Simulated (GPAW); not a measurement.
CsHF2 (I4/mcm), F K edge of atom 3, with 1 H at 1.14 Å and 4 Cs at 3.08 Å (5-fold, site symmetry m2m). Method: GPAW, LDA, full core hole (charged cell), 8-atom cell with 5.8 Å between holes, 5×5×5 k points, dipole transitions, Gaussian full width 0.9 eV up to 4 eV, rising linearly to 3.5 eV at 25 eV.

```xyz
8
Lattice="-3.0563 3.0563 3.8888 3.0563 -3.0563 3.8888 3.0563 3.0563 -3.8888" Properties=species:S:1:pos:R:3 pbc="T T T"
Cs    0.0000    0.0000    1.9444
Cs    0.0000    0.0000    5.8332
F     2.2495    0.8068    0.0000
F     0.8068    3.8631    0.0000
F     0.8068    2.2495    3.8888
F     2.2495   -0.8068    3.8888
H     3.0563    0.0000    0.0000
H     0.0000    3.0563    0.0000
```

Energy from the lowest empty level; a common scale on which the isotropic spectrum has a mean of 1 over the first 20 eV.

```csv
E (eV),curve 1,curve 2
-2.00,0.00,0.00
-1.25,0.00,0.00
-0.50,0.00,0.00
0.25,0.03,0.02
1.00,0.19,0.15
1.75,0.74,0.82
2.50,1.55,1.70
3.25,1.54,1.32
4.00,1.67,1.10
4.75,1.04,0.91
5.50,1.28,1.04
6.25,3.07,0.75
7.00,3.39,0.50
7.75,1.91,0.67
8.50,1.07,0.87
9.25,0.85,0.86
10.00,0.76,0.97
10.75,0.77,1.22
11.50,0.76,1.23
12.25,0.67,1.08
13.00,0.59,1.09
13.75,0.60,1.09
14.50,0.66,0.97
15.25,0.73,0.85
16.00,0.77,0.75
16.75,0.76,0.69
17.50,0.72,0.67
18.25,0.71,0.67
19.00,0.75,0.69
19.75,0.83,0.72
20.50,0.89,0.76
21.25,0.90,0.79
22.00,0.88,0.82
22.75,0.87,0.88
23.50,0.87,0.97
24.25,0.86,1.04
25.00,0.83,1.06
25.75,0.79,1.06
26.50,0.77,1.06
27.25,0.75,1.09
28.00,0.75,1.11
28.75,0.75,1.11
29.50,0.75,1.08
30.25,0.74,1.03
31.00,0.74,0.97
31.75,0.72,0.92
```

Q: The curves are for the electric vector along different Cartesian axes of the cell as given, averaged over the symmetry-equivalent atoms. Which is which?

Curve 1: along x (⊥ c) (the other in-plane axis gives the same curve within 3 %), main maxima 3.8 eV (1.73), 6.7 eV (3.65) and 21.1 eV (0.90). Curve 2: along z (c), main maxima 2.5 eV (1.70), 11.1 eV (1.27) and 13.4 eV (1.11). A K edge sees empty p states on the absorber. Each direction probes the empty orbitals that point along it. The holes are only 5.8 Å apart, so the shape is probably not converged with cell size; no larger cell was run here. The mesh is coarse (0.29 Å⁻¹ between points), so small maxima may be mesh ripples.

Run times and hardware (GPAW, LDA, CsHF2, 8 atoms, cutoff 500 eV), all on 4 MPI ranks of Intel Xeon Platinum 8488C (Sapphire Rapids), shared host:

| run | k-mesh | spectrum's k-mesh | empty bands | core hole | wall time |
| --- | --- | --- | --- | --- | --- |
| SCF | 6×6×6 | – | – | – | 28 s |
| core-level spectrum | 4×4×4 | 5×5×5 | 89 | FCH | 50 s |

[Banner, clock and machine lines of the logs are left out without a mark of their own.]

[Logs are printed without paths, hosts, clocks, repeated set-up lines and the standing remarks that a program may print on its own settings, such as how far it seeks lower states.]

[Hosts, paths, dates, database ids (printed as entryN), source tags and the programs' standing remarks are cut or masked in the printed files.]

[Lists of maxima count a maximum above −3 eV only where it reaches 4 % of the highest in the window and stands out from its surroundings by 2 % of it (1.5 % where it reaches 55 %); shoulders and weaker maxima are passed over, and of the rest the first, up to two pre-edge ones and the few strongest are named.]
